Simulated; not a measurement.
# The energy per atom of P2Ru (Pnnm)

Wanted: P2Ru (Pnnm) at rest, in the settings of the defect cells.

Calculated with an electronic-structure code; plane-wave PAW DFT, PBEsol; relaxation of a reference phase for chemical potentials; PAW set soft_1.

### Step 1. Starting point

The structure is orthorhombic, space group Pnnm (No. 58). The conventional cell has a = 5.110 Å, b = 5.900 Å, c = 2.898 Å, α = 90.00°, β = 90.00°, γ = 90.00°. Nearest to P lie 1 P at 2.23 Å and 3 Ru at 2.36 to 2.37 Å. Ru has 6 P at 2.36 to 2.37 Å nearest. Farther neighbours are not listed.

### Step 2. Reference phase

Lattice and positions are set free, within the symmetry that the program keeps.

pbesol/input.yaml reads:

```yaml
crystal:
  lattice:
    - [5.110121, 0.0, 0.0]
    - [0.0, 5.9002279, 0.0]
    - [0.0, 0.0, 2.8975234]
  atoms:
    - { symbol: P, position: [0.33767641, 0.87380843, 0.5] }
    - { symbol: P, position: [0.66232359, 0.12619157, 0.5] }
    - { symbol: P, position: [0.16232359, 0.37380843, 0.0] }
    - { symbol: P, position: [0.83767641, 0.62619157, 0.0] }
    - { symbol: Ru, position: [0.5, 0.5, 0.5] }
    - { symbol: Ru, position: [0.0, 0.0, 0.0] }
basis:
  ecutwfc: 420
  xc_grid: 2
hamiltonian:
  xc: pbesol
  pseudopotentials: { kind: paw, paw: { folder: soft_1 }, xc_functional: pbe }
kpoints:
  mp_grid: { grid: [5, 5, 9] }
scf:
  occupations: { method: fermi_dirac, width: 0.01 }
  max_iter: 150
output:
  forces: true
  stress: true
relax:
  f_tol: 0.01
  max_steps: 60
  cell: {}
checkpoint:
  write: "../pbesol.run"
  compress: false
  write_wavefunctions: false
  write_every: 100000
```

Launch:

```
dft run input.yaml --threads 4 --pin off --max-ram 6594MiB --backend cpu --events-out ev --progress --plain --runs-dir out
```

Numbers of over 12 decimals in the logs are rounded to 6 here.

The program printed:

```text
[... repeated set-up lines and file paths are left out, and long positions are rounded to six places ...]
Engine: dft, aarch64-unknown-linux-gnu
Pseudopotentials: kind: paw
Pseudopotential: P, paw, valence charge 5, recommended cutoff 420 eV (normal), soft_1/P.paw
Pseudopotential: Ru, paw, valence charge 16, recommended cutoff 420 eV (normal), soft_1/Ru.paw
Functional definition: PBEsol
  exchange = pbesol_x
  correlation = pbesol_c
Crystal: 6 atoms, lattice volume = 87.363 Å³
Basis set: ecut = 420 eV, 1695 PW (Γ), exchange–correlation on 72×80×40 points (8 copies of the dense FFT grid, shifted against one another)
Bands: 32, of which v1, the nominal top of the filled ones, is band 26 counted from 1 (25 counted from 0)
Symmetry: 8 space group operations
Space group: Pnnm (ITA 58), of the structure as read, at distance tolerance 4.4e-5 Å
k-points: 45 of 225
Non-local potential: P, projectors of the file, l = 0: 2, l = 1: 2, l = 2: 1
Non-local potential: Ru, projectors of the file, l = 0: 3, l = 1: 2, l = 2: 2, l = 3: 1
PAW form: soft (Blöchl's): semilocal exchange-correlation on the pseudo side does not see the compensation charge
PAW frozen core: P, regenerated for the run's functional, and the local potential with it (the file was generated under x = pbe(κ = 0.804, μ = 0.219515), c = pbe(β = 0.066725))
PAW frozen core: Ru, regenerated for the run's functional, and the local potential with it (the file was generated under x = pbe(κ = 0.804, μ = 0.219515), c = pbe(β = 0.066725))
PAW one-centre angular grid: P, 110 points (default); XC on 64 Gauss nodes
PAW one-centre angular grid: Ru, 590 points (default); XC on 64 Gauss nodes
Initial density: superposition of atomic densities (chi_scale 0.1, normalization cell, long waves kept (reshape's long-wave potential 0.00 eV rms))
Initial wavefunctions: pseudopotential atomic-orbital guess
Functional: x = pbesol(κ = 0.804, μ = 0.123457), c = pbesol(β = 0.046)
SCF iter   1: F=—  HF=-14599.134778 eV  |F-HF|=—  |Δ(HF+E_count)|=         —  Δρ=9.60e-2  dr2=8.00e0  ethr=3.10e-3  ⟨swp⟩=9.0  Hψ=7522  notcnv=0
preconditioner: auto → Resta (q_TF=auto, 2.502 Å⁻¹)  ε∞=10.2  [insulator: Δε(μ)=0.578 eV  Ē_g=7.877 eV  σ=0.010 eV  W_gap=1.00  n_scr=26 (ndim 8)  ℏωp=23.8 eV  f_vac=0.000  D(μ)=0.00/eV (n_scr^D=0)  ε∞_Penn≈10.2]
SCF iter   2: F=—  HF=-14597.720406 eV  |F-HF|=—  |Δ(HF+E_count)|=    1.41e0  Δρ=4.29e-2  dr2=1.23e0  ethr=3.10e-3  ⟨swp⟩=3.1  Hψ=3104  notcnv=0  defer=72
SCF iter   3: F=—  HF=-14597.438674 eV  |F-HF|=—  |Δ(HF+E_count)|=   2.82e-1  Δρ=8.32e-3  dr2=4.06e-2  ethr=2.36e-3  ⟨swp⟩=2.0  Hψ=2077  notcnv=0  defer=72
SCF iter   4: F=—  HF=-14597.431192 eV  |F-HF|=—  |Δ(HF+E_count)|=   7.48e-3  Δρ=1.04e-3  dr2=9.57e-4  ethr=7.80e-5  ⟨swp⟩=2.7  Hψ=2579  notcnv=0  defer=74
SCF iter   5: F=—  HF=-14597.431238 eV  |F-HF|=—  |Δ(HF+E_count)|=   4.63e-5  Δρ=2.73e-4  dr2=7.33e-5  ethr=1.84e-6  ⟨swp⟩=2.0  Hψ=2517  notcnv=0  defer=74
SCF iter   6: F=—  HF=-14597.431282 eV  |F-HF|=—  |Δ(HF+E_count)|=   4.43e-5  Δρ=5.95e-5  dr2=3.12e-6  ethr=1.41e-7  ⟨swp⟩=2.4  Hψ=2139  notcnv=0  defer=74
SCF iter   7: F=-14597.431282 eV  HF=-14597.431282 eV  |F-HF|=1.59e-8  |Δ(HF+E_count)|=   5.23e-7  Δρ=7.70e-6  dr2=5.17e-8  ethr=1.92e-10  ⟨swp⟩=3.6  Hψ=6138  notcnv=0
SCF 1 converged in 7 iterations: F = -14597.431282 eV  dr2 = 5.17e-8
  greatest PAW one-centre occupation: 1.000 electrons in one spin orbital (limit 2), on the Ru atom at site 5 (counted from 0), in its partial waves of l = 0
relax step   1: F+E_penalty+E_count = -14597.43128168 eV  Δ(F+E_penalty+E_count) = +0.000e0 eV  max|allowed force component| = 2.336e-1 eV/Å  Δτ_max = 0.0000 Å  P = -3.540 GPa  Ω = 87.363 Å³  (7 SCF iters, dr2 threshold 1.00e-7 eV, accepted)
[... the SCF cycles and remarks between the steps are left out from here to the last step ...]
relax step   2: F+E_penalty+E_count = -14597.45029348 eV  Δ(F+E_penalty+E_count) = -1.901e-2 eV  max|allowed force component| = 8.232e-2 eV/Å  Δτ_max = 0.0147 Å  P = +1.164 GPa  Ω = 85.072 Å³  energy of the carried Pulay correction = +1.628e-3 eV  (6 SCF iters, dr2 threshold 6.00e-7 eV, accepted)
relax step   3: F+E_penalty+E_count = -14597.45896444 eV  Δ(F+E_penalty+E_count) = -8.671e-3 eV  max|allowed force component| = 5.098e-2 eV/Å  Δτ_max = 0.0076 Å  P = +0.149 GPa  Ω = 85.670 Å³  energy of the carried Pulay correction = +1.198e-3 eV  (6 SCF iters, dr2 threshold 6.00e-7 eV, accepted)
relax step   4: F+E_penalty+E_count = -14597.45919913 eV  Δ(F+E_penalty+E_count) = -2.347e-4 eV  max|allowed force component| = 3.072e-2 eV/Å  Δτ_max = 0.0014 Å  P = +0.097 GPa  Ω = 85.684 Å³  energy of the carried Pulay correction = +1.189e-3 eV  (6 SCF iters, dr2 threshold 4.19e-7 eV, accepted)
relax step   5: F+E_penalty+E_count = -14597.45933840 eV  Δ(F+E_penalty+E_count) = -1.393e-4 eV  max|allowed force component| = 1.059e-2 eV/Å  Δτ_max = 0.0015 Å  P = +0.033 GPa  Ω = 85.711 Å³  energy of the carried Pulay correction = +1.169e-3 eV  (6 SCF iters, dr2 threshold 1.01e-7 eV, accepted)
relax step   6: F+E_penalty+E_count = -14597.45934575 eV  Δ(F+E_penalty+E_count) = -7.357e-6 eV  max|allowed force component| = 5.300e-3 eV/Å  Δτ_max = 0.0008 Å  P = +0.027 GPa  Ω = 85.719 Å³  energy of the carried Pulay correction = +1.164e-3 eV  (6 SCF iters, dr2 threshold 1.16e-8 eV, accepted)
Initial wavefunctions: pseudopotential atomic-orbital guess (no wavefunctions were taken with the density)
iter 1 solved again at ethr=1.73e-7 eV; its pass at ethr=3.10e-3 eV (dr2=9.00e-5 eV) is discarded
SCF iter   1: F=—  HF=-14597.458211 eV  |F-HF|=—  |Δ(HF+E_count)|=         —  Δρ=3.10e-5  dr2=7.54e-8  ethr=1.73e-7  ⟨swp⟩=3.8  Hψ=11554  notcnv=0
SCF iter   2: F=—  HF=-14597.458255 eV  |F-HF|=—  |Δ(HF+E_count)|=   4.40e-5  Δρ=1.60e-5  dr2=2.01e-8  ethr=1.45e-10  ⟨swp⟩=2.5  Hψ=2668  notcnv=0
SCF iter   3: F=—  HF=-14597.458255 eV  |F-HF|=—  |Δ(HF+E_count)|=   7.40e-8  Δρ=1.06e-6  dr2=8.64e-10  ethr=3.86e-11  ⟨swp⟩=2.0  Hψ=2455  notcnv=0
SCF iter   4: F=—  HF=-14597.458255 eV  |F-HF|=—  |Δ(HF+E_count)|=  4.91e-11  Δρ=4.60e-7  dr2=1.11e-10  ethr=1.66e-12  ⟨swp⟩=2.6  Hψ=2192  notcnv=0
iter 5 did not close the SCF: its close was put off for the readings that it lacked (scf_convergence_deferred on its scf_iter line)
SCF iter   5: F=-14597.458255 eV  HF=-14597.458255 eV  |F-HF|=3.64e-12  |Δ(HF+E_count)|=  2.36e-11  Δρ=7.03e-8  dr2=4.55e-12  ethr=1.00e-12  ⟨swp⟩=1.0  Hψ=1440  notcnv=0
SCF iter   6: F=-14597.458255 eV  HF=-14597.458255 eV  |F-HF|=7.28e-12  |Δ(HF+E_count)|=  5.46e-12  Δρ=1.01e-8  dr2=8.50e-14  ethr=1.00e-12  ⟨swp⟩=2.9  Hψ=4307  notcnv=0
SCF 7 converged in 6 iterations: F = -14597.458255 eV  dr2 = 8.50e-14
relax step   7: F+E_penalty+E_count = -14597.45825540 eV  Δ(F+E_penalty+E_count) = +1.090e-3 eV  max|allowed force component| = 5.520e-3 eV/Å  Δτ_max = 0.0000 Å  P = +0.018 GPa  Ω = 85.719 Å³  stress off target by 3.58e-2 GPa  SCF on the basis re-selected at this cell (its energy is not comparable with the rows above)  (6 SCF iters)
basis re-selected at this cell: Δ(F+E_penalty+E_count) = +1.090e-3 eV, ΔP = -0.008 GPa vs the last step (what re-selecting the basis moved, of the pressure what is left beyond the Pulay correction that the steps carried, after the strain that the cell walked [...]
SCF converged after 6 iterations
Free energy (F): -14597.458255 eV
Harris-Foulkes:  -14597.458255 eV  (|F-HF|=7.28e-12)
Internal energy: -14597.458255 eV  (E = F + TS)
E sigma→0 (E₀):  -14597.458255 eV
Fermi energy:    14.053151 eV
--- Per-component energies (eV) ---
  E_band       = -243.282876
  E_kinetic    = 1208.575305
  E_local      = -4213.092204  (includes V_loc(G=0)·N_el)
  E_nonlocal   = 956.277604
  E_hartree    = 1546.454058
  E_xc         = -633.132961
  E_vxc        = -681.753530  (∫ρ·V_xc dr)
  E_paw        = -9053.944672  (= ΣΔE_a)
  E_vpaw       = -606.199407  (= ΣTr[D̂ρ^β])
  E_aug_tail   = 0.001238  (compensation charges beyond the density's cutoff)
  E_ewald      = -4409.287601
  E_core_change = 0.690978  (= ΣΔE_core)
  E_smearing   = -0.000000  (= −TS)
  E_closure    = -0.000000  (closes the sum)
  Σ components = -14597.458255   (vs F -14597.458255, Δ=0.00e0)
--- Forces (eV/Å), atoms counted from 1 ---
  atom   1  P      0.00551958    -0.00065536     0.00000000
  atom   2  P     -0.00551958     0.00065536     0.00000000
  atom   3  P     -0.00551958    -0.00065536     0.00000000
  atom   4  P      0.00551958     0.00065536     0.00000000
  atom   5  Ru     0.00000000     0.00000000     0.00000000
  atom   6  Ru     0.00000000     0.00000000     0.00000000
  max |Σ_I F_I| component: 1.58e-29 eV/Å
--- Stress (GPa, compression-positive) ---
        0.033119       0.000000       0.000000
        0.000000       0.035796       0.000000
        0.000000       0.000000      -0.013711
  P = ⅓ Tr σ = 0.0184 GPa (0.184 kbar)
--- Relaxed structure (6 steps of the walk, 6 accepted, 1 SCFs on fresh bases) ---
  F+E_penalty+E_count = -14597.45825540 eV   max|allowed force component| = 5.520e-3 eV/Å   (the final SCF, on the basis selected at the relaxed cell)
  cell:  # Å, volume = 85.7190 Å³
    - [5.103116, 0.0, 0.0]
    - [0.0, 5.868423, 0.0]
    - [0.0, 0.0, 2.862335]
  atoms:
    - { symbol: P, position: [0.337460, 0.871837, 0.500000] }
    - { symbol: P, position: [0.662540, 0.128163, 0.500000] }
    - { symbol: P, position: [0.162540, 0.371837, 0.0] }
    - { symbol: P, position: [0.837460, 0.628163, 0.0] }
    - { symbol: Ru, position: [0.5, 0.500000, 0.500000] }
    - { symbol: Ru, position: [0, -1.8949835655935866e-19, 0.0] }
```

Run time: 13 s. Hardware: 4 threads of Arm Neoverse V1, shared host; peak memory 0.44 GiB; 47 s of CPU time.

The steps of the relaxation:

| step | energy less that of the first step (eV) | largest force component (eV/Å) | pressure (GPa) | volume (Å³) |
| --- | --- | --- | --- | --- |
| 1 | 0.0000 | 0.2336 | -3.54 | 87.36 |
| 2 | -0.0190 | 0.0823 | 1.16 | 85.07 |
| 3 | -0.0277 | 0.0510 | 0.15 | 85.67 |
| 4 | -0.0279 | 0.0307 | 0.10 | 85.68 |
| 5 | -0.0281 | 0.0106 | 0.03 | 85.71 |
| 6 | -0.0281 | 0.0053 | 0.03 | 85.72 |
| 7* | -0.0270 | 0.0055 | 0.02 | 85.72 |

Relaxation steps marked * repeat the geometry before them on a plane-wave basis chosen anew for their cell, so energy and pressure can jump there.

Forces are held to the 8 operations that the run works with; a distortion that breaks them can't arise in this run.

| conventional cell, symmetrised | before | after | change |
| --- | --- | --- | --- |
| a (Å) | 5.110 | 5.103 | -0.1 % |
| b (Å) | 5.900 | 5.868 | -0.5 % |
| c (Å) | 2.898 | 2.862 | -1.2 % |
| volume (Å³/atom) | 14.56 | 14.29 | -1.9 % |

The atoms that moved most (Å, as changes of fractional coordinates times the final cell):

| atom | dx | dy | dz | length |
| --- | --- | --- | --- | --- |
| P3 | 0.001 | -0.012 | 0.000 | 0.012 |
| P4 | -0.001 | 0.012 | 0.000 | 0.012 |
| P1 | -0.001 | -0.012 | 0.000 | 0.012 |
| P2 | 0.001 | 0.012 | 0.000 | 0.012 |

Final coordinates:

```xyz
6
Lattice="5.1031 0.0000 0.0000 0.0000 5.8684 0.0000 0.0000 0.0000 2.8623" Properties=species:S:1:pos:R:3 pbc="T T T"
P     1.7221    5.1163    1.4312
P     3.3810    0.7521    1.4312
P     0.8295    2.1821    0.0000
P     4.2737    3.6863    0.0000
Ru    2.5516    2.9342    1.4312
Ru    0.0000    0.0000    0.0000
```

This step gave:

```yaml
energy_per_atom_on_the_program_s_zero: -2432.9097 eV
```

The relaxation ends with a largest force component of 0.0055 eV/Å and a pressure of 0.02 GPa.

### Step 3. Summary of results

```
formation energy from P (black phosphorus) and Ru (hcp) : -0.703 eV/atom
volume per atom, start and end                          : 14.56 and 14.29 Å³
cell vectors at the end, lengths                        : 5.103, 5.868, 2.862 Å
```

**Reading.** The cell shrank by 1.9 % in volume. First to last step the energy falls by 0.027 eV, across changes of basis; the largest move, 0.012 Å, is that of P3 and 3 other atoms alike. The energy per atom is on the program's own zero and has a meaning only in differences between runs alike.

[Logs are printed without paths, hosts, clocks, repeated set-up lines and the standing remarks that a program may print on its own settings, such as how far it seeks lower states.]

[Elemental Th, Pa, Ac and Ra were run at their measured lattice, without relaxation.]

[Hosts, paths, dates, database ids (printed as entryN), source tags and the programs' standing remarks are cut or masked in the printed files.]
